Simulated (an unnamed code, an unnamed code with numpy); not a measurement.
## GaN: gap against imposed strain, fitted and tested on a withheld row

System: GaN, 1 Ga and 1 N in the cell. From the study “GaN under uniaxial strain along [110]”.

Method: DFT r2SCAN, spin-orbit coupling, plane waves, PAW; PAW set soft_1 (unnamed code). Settings shared by all rows: cutoff 600 eV, 8×8×8 k-mesh. Under compression the gap changes by -20 meV for each per cent of compression (line through 5 points, worst residual 3 meV). Under tension the gap changes by -68 meV for each per cent of tension (line through 5 points, worst residual 1 meV). Semilocal functionals usually give gaps that are too small, and light masses that are too light along with them.

Strain along [110] imposed, the two axes across it free; first free axis [1-10], second [001].

The table, with one value held back:

```csv
imposed strain,gap (eV)
-0.02,2.1289
-0.015,2.1417
-0.01,2.1525
-0.005,2.1623
0,2.1674
0.005,2.1354
0.01,2.1005
0.015,?
0.02,2.0318
```

**Question.** What gap should the row at imposed strain = 0.015 hold? Fit a suitable law to the other rows.

**Law.** Strain of this kind splits degenerate edges, and another branch bounds the gap on each side of zero, so two straight lines meet in a kink at x = 0, where x is the imposed strain. In symbols, E_g = c0 + c1 min(x, 0) + c2 max(x, 0), with gap in eV.

**Fit.** Least squares on 8 rows gives c0 = 2.16999, c1 = 1.94571 and c2 = -6.91714.

```csv
imposed strain,computed,fit,computed − fit
-0.02,2.1289,2.13108,-0.00218
-0.015,2.1417,2.14080,0.00090
-0.01,2.1525,2.15053,0.00197
-0.005,2.1623,2.16026,0.00204
0,2.1674,2.16999,-0.00259
0.005,2.1354,2.13540,0.00000
0.01,2.1005,2.10082,-0.00032
0.02,2.0318,2.03165,0.00015
```

The gap moves by -19.5 meV for each per cent of compression and by -69.2 meV for each per cent of tension.

**Prediction.** At imposed strain = 0.015 the law predicts 2.06623 eV. The computed value is 2.0664 eV, 0.00017 above the prediction (under 0.1 % of it). The row lies between fitted rows, so this is an interpolation. The miss is smaller than the rms residual of the fit, 0.00160.

Measured cost of this study's runs, whether or not they are used above (unnamed code, r2SCAN, spin-orbit, GaN, 2 atoms, k-mesh 8×8×8, cutoff 600 eV), all on 4 threads of Intel Xeon at 2.50GHz (Skylake/Cascade Lake), shared host:

| run | dense mesh | runs | wall time |
| --- | --- | --- | --- |
| SCF | – | 2 | 7.8 to 8.3 s each |
| cell relaxation | – | 2 | 16 to 31 s each |
| SCF, dense-mesh levels and bands, from a saved state | 16×16×16 | 1 | 25 s |
| SCF and states at listed k-points, from a saved state | – | 9 | 18 to 28 s each |
| relaxation of atoms | – | 18 | 60 to 85 s each |
| SCF, dense-mesh levels and bands, from a saved state | 8×8×8 | 8 | 27 to 32 s each |

Each time is that of one step. Some steps read the files of earlier runs, which need not all be listed here.

[Launcher and loader lines and one remark on files are left out of these logs.]

[Logs are printed without paths, hosts, clocks, repeated set-up lines and the standing remarks that a program may print on its own settings, such as how far it seeks lower states.]

[Hosts, paths, dates, database ids (printed as entryN), source tags and the programs' standing remarks are cut or masked in the printed files.]
